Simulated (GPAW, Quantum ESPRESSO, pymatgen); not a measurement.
# How much do settings and programs move the PBE cell of Cs2SnI6?, part 2 of 2

A determination of Cs2SnI6 (doi:10.1021/ic401215x, 2013; from the Crystallography Open Database) has the symmetry Fm-3m by its coordinates and, in the standard setting, a = 11.6276 Å, at 293 K. No second independent entry passed a screen for date, conditions and known doubts. An edge of 11.6416 Å at 300 K is reported in pmc:9919842. The calculations give a static lattice, without the thermal and zero-point expansion that the measured cell holds, so a cell somewhat smaller than measured can be the better one. The base settings aren't converged: a higher cutoff moves the PBE volume by -1.5 %. Before PBE is judged against this, how far do numerical settings and the program move its result?

Plane-wave DFT relaxations.

So far. Step 3 (PBE, k-mesh 2×2×2): PBE, k-mesh 2×2×2: volume error +13.4 %, against +10.4 % for PBE; the edges move by 0.90 % at most. Step 4 (PBE, cutoff 735 eV): PBE, cutoff 735 eV: volume error +8.7 %, against +10.4 % for PBE; the edges move by 0.51 % at most.

### 5. PBE, cutoff 408 eV

Level of this step: DFT, PBE, plane waves, GBRV 1.5 ultrasoft potentials, scalar-relativistic, no spin, cell and ions relaxed at zero pressure, no thermal or zero-point expansion (Quantum ESPRESSO).

This run takes the base input with another plane-wave cutoff, for wavefunctions and density alike. Stress converges more slowly with the basis than energy does, so cells feel a low cutoff first.

pw.in reads:

```
&control
  calculation = 'vc-relax'
  pseudo_dir = './'
  outdir = './tmp'
  disk_io = 'none'
  tstress = .true.
  tprnfor = .true.
  forc_conv_thr = 3.89e-04
  etot_conv_thr = 1.0e-4
  nstep = 60
/
&system
  ibrav = 0
  nat = 9
  ntyp = 3
  ecutwfc = 30
  ecutrho = 180
  occupations = 'smearing'
  smearing = 'fd'
  degauss = 0.00367
/
&electrons
  conv_thr = 4.5e-08
  mixing_beta = 0.4
  electron_maxstep = 120
/
&ions
/
&cell
  press_conv_thr = 0.15
/
ATOMIC_SPECIES
  Cs 132.905 cs_pbe_v1.uspp.F.UPF
  Sn 118.710 sn_pbe_v1.4.uspp.F.UPF
  I 126.904 i_pbe_v1.uspp.F.UPF
CELL_PARAMETERS angstrom
  0.00000000 5.81380000 5.81380000
  5.81380000 0.00000000 5.81380000
  5.81380000 5.81380000 0.00000000
ATOMIC_POSITIONS crystal
  Cs 0.25000000 0.25000000 0.25000000
  Cs 0.75000000 0.75000000 0.75000000
  Sn 0.00000000 0.00000000 0.00000000
  I 0.75464000 0.24536000 0.24536000
  I 0.24536000 0.75464000 0.24536000
  I 0.24536000 0.75464000 0.75464000
  I 0.75464000 0.24536000 0.75464000
  I 0.24536000 0.24536000 0.75464000
  I 0.75464000 0.75464000 0.24536000
K_POINTS automatic
  4 4 4 0 0 0
```

Run with:

```sh
$ OMP_NUM_THREADS=1 mpirun -n 4 pw.x -nk 4 -in pw.in > pw.x.log
```

What it wrote:

```text
[banner, memory and clock lines left out]
Program PWSCF v.7.5 starts

          URL

     Message from routine setup:
     using ibrav=0 with symmetry is DISCOURAGED, use correct ibrav instead

     G-vector sticks info

     bravais-lattice index     =            0
     lattice parameter (alat)  =      15.5372  a.u.
     unit-cell volume          =    2652.2036 (a.u.)^3
     number of atoms/cell      =            9
[...]
Total force =     0.000350     Total SCF correction =     0.000006

     Computing stress (Cartesian axis) and pressure

          total   stress  (Ry/bohr**3)                   (kbar)     P=       -0.06
[...]
-0.00000000  -0.00000042   0.00000000           -0.00       -0.06        0.00
   0.00000000   0.00000000  -0.00000042            0.00        0.00       -0.06

     Message from routine punch:
     Nothing written, as per user request (disk_io='none')

     [... timings left out ...]
[key lines of the parts left out:]
!    total energy              =    -679.85399202 Ry
the Fermi energy is     3.5309 ev
convergence has been achieved in  11 iterations
```

The job ended after 4.1 min (4 MPI ranks of Arm Neoverse V1, shared host; peak memory 0.97 GiB).

Conventional cell: a = 11.6291 Å (+0.01 %); volume 43.685 Å³ an atom.

PBE, cutoff 408 eV: volume error 0.0 %, against +10.4 % for PBE; the edges move by 3.23 % at most.

### 6. PBE, k-mesh 5×5×5

This run takes the base input with another k-mesh, to see whether the cell has converged in Brillouin-zone sampling.

pw.in: that of step 5 with these lines changed.

```diff
@@ -15,4 +15,4 @@
   ntyp = 3
-  ecutwfc = 30
-  ecutrho = 180
+  ecutwfc = 40
+  ecutrho = 240
   occupations = 'smearing'
@@ -50,2 +50,2 @@
 K_POINTS automatic
-  4 4 4 0 0 0
+  5 5 5 0 0 0
```

What it wrote:

```text
[banner, memory and clock lines left out]
Program PWSCF v.7.5 starts

          URL

     Message from routine setup:
     using ibrav=0 with symmetry is DISCOURAGED, use correct ibrav instead

     G-vector sticks info

     bravais-lattice index     =            0
     lattice parameter (alat)  =      15.5372  a.u.
     unit-cell volume          =    2652.2036 (a.u.)^3
     number of atoms/cell      =            9
[...]
Total force =     0.000081     Total SCF correction =     0.000002

     Computing stress (Cartesian axis) and pressure

          total   stress  (Ry/bohr**3)                   (kbar)     P=        0.01
[...]
0.00000000   0.00000008  -0.00000000            0.00        0.01       -0.00
  -0.00000000  -0.00000000   0.00000008           -0.00       -0.00        0.01

     Message from routine punch:
     Nothing written, as per user request (disk_io='none')

     [... timings left out ...]
[key lines of the parts left out:]
!    total energy              =    -679.88792650 Ry
the Fermi energy is     2.6775 ev
convergence has been achieved in  10 iterations
```

Run time: 9.2 min. Hardware: 4 MPI ranks; peak memory 1.4 GiB; 37 min of CPU time.

Conventional cell: a = 12.0225 Å (+3.40 %); volume 48.271 Å³ an atom.

PBE, k-mesh 5×5×5: volume error +10.5 %, against +10.4 % for PBE; the edges move by 0.04 % at most.

### 7. PBE (GPAW)

PBE is run once more in GPAW, as an independent check.

An ASE script drives it: GPAW 26.7.0, plane waves to 700 eV, k-mesh 4×4×4, Fermi–Dirac 0.05 eV, symmetry fixed, BFGS on atoms and cell to 0.01 eV/Å.

Run with:

```sh
$ OMP_NUM_THREADS=1 mpirun -n 4 gpaw python run.py > run.log
```

What it wrote:

```text
Step     Time          Energy          fmax
BFGS:    0 --:--:--      -22.898860        0.433666
BFGS:    1 --:--:--      -22.913293        0.405017
BFGS:    2 --:--:--      -22.978786        0.176045
[...]
BFGS:    8 --:--:--      -23.058113        0.052983
BFGS:    9 --:--:--      -23.059495        0.008857
converged: True
cell: [ 8.52478  8.52478  8.52478 60.      60.      60.     ]
pressure (GPa): -0.029
```

Conventional cell: a = 12.0559 Å (+3.68 %); volume 48.673 Å³ an atom.

PBE (GPAW): volume error +11.5 %, against +10.4 % for PBE; the edges move by 0.32 % at most; the base run's own cutoff isn't converged, which accounts for part at most of it.

### 8. PBE, one more line

The next run changes the settings shown in the input.

pw.in: that of step 6 with these lines changed.

```diff
@@ -9,3 +9,3 @@
   etot_conv_thr = 1.0e-4
-  nstep = 60
+  nstep = 30
 /
@@ -20,2 +20,3 @@
   degauss = 0.00367
+  encut = 520
 /
@@ -50,2 +51,2 @@
 K_POINTS automatic
-  5 5 5 0 0 0
+  4 4 4 0 0 0
```

Run with:

```sh
$ OMP_NUM_THREADS=1 mpirun -n 4 pw.x -nk 4 -in pw.in > pw.x.log
```

What it wrote:

```text
[banner, memory and clock lines left out]
Program PWSCF v.7.5 starts

          URL

 %%%%%%%%%%%%%%%%%%%%%%%%%%%%%%%%%%%%%%%%%%%%%%%%%%%%%%%%%%%%%%%%%%%%%%%%%%%%%%
     Error in routine  read_namelists (1):
      bad line in namelist &system: "  encut = 520" (error could be in the previous line)
 %%%%%%%%%%%%%%%%%%%%%%%%%%%%%%%%%%%%%%%%%%%%%%%%%%%%%%%%%%%%%%%%%%%%%%%%%%%%%%

     stopping ...
MPI_ABORT was invoked on rank 1 in communicator MPI_COMM_WORLD
  Errorcode: 1

NOTE: invoking MPI_ABORT causes Open MPI to kill all MPI processes.
You may or may not see output from other processes, depending on
exactly when Open MPI kills them.

"abort". This may have caused other processes in the application to be
terminated by signals sent by prterun (as reported here).
```

Wall time 0.49 s (4 MPI ranks); peak memory 0.09 GiB.

The run ended with an error.

The program's message: “Error in routine  read_namelists (1): bad line in namelist &system: "  encut = 520" (error could be in the previous line)”

The fault put into the input: keyword of another program.

The parser knows no such key and stops before any work. The cure is to delete the line or use this program's own name for the setting.

### 9. Side by side

```
               run  Δa (%)  ΔV (%)  largest atom shift from the start (Å)  wall time
               PBE   +3.35   +10.4                                  0.037    7.4 min
 PBE, k-mesh 2×2×2   +4.28   +13.4                                  0.066    5.8 min
PBE, cutoff 735 eV   +2.82    +8.7                                  0.023     13 min
PBE, cutoff 408 eV   +0.01     0.0                                  0.044    4.1 min
 PBE, k-mesh 5×5×5   +3.40   +10.5                                  0.038    9.2 min
        PBE (GPAW)   +3.68   +11.5                                  0.046          –
```

Shifts are changes of fractional coordinates times the final cell. Quantum ESPRESSO times are on 4 MPI ranks of Arm Neoverse V1, shared host.

### 10. What came out

- measured volume: 43.668 Å³ an atom
- PBE, base settings: 48.210 Å³ an atom (+10.4 %)
- range over the runs of the table: 0.0 to +13.4 %

What this shows: Among the runs of the table, settings and programs move the PBE volume by 10.4 points at most (PBE, cutoff 408 eV) and single edges by 3.34 %, against a volume error of +10.4 % in the base run. A denser mesh and a higher cutoff move no edge by more than 0.54 %, so the base run isn't converged beyond that, and a plateau wasn't shown. Across programs and their potentials the volume differs by +1.1 points (PBE (GPAW)); against the run at the higher cutoff the differences are +2.8 points. For PBE (GPAW), the base run's own cutoff isn't converged, which accounts for part at most of it. Thermal and zero-point motion add to the measured volume, from a few tenths of a percent in stiff or open networks to a few percent in soft salts, soft metals and crystals of the lightest elements. A static lattice lacks it, so the fair target lies below the measured volume, by an amount that wasn't calculated. No run shown here has spin-orbit coupling, which can matter for elements this heavy. The series held 12 more runs that this account leaves out, of which 1 used unsound settings on purpose and 1 other didn't finish. Their results may lie outside the ranges given here.

[Logs are printed without paths, hosts, clocks, repeated set-up lines and the standing remarks that a program may print on its own settings, such as how far it seeks lower states.]

[Hosts, paths, dates, database ids (printed as entryN), source tags and the programs' standing remarks are cut or masked in the printed files.]

[Quantum ESPRESSO's closing line is left out.]
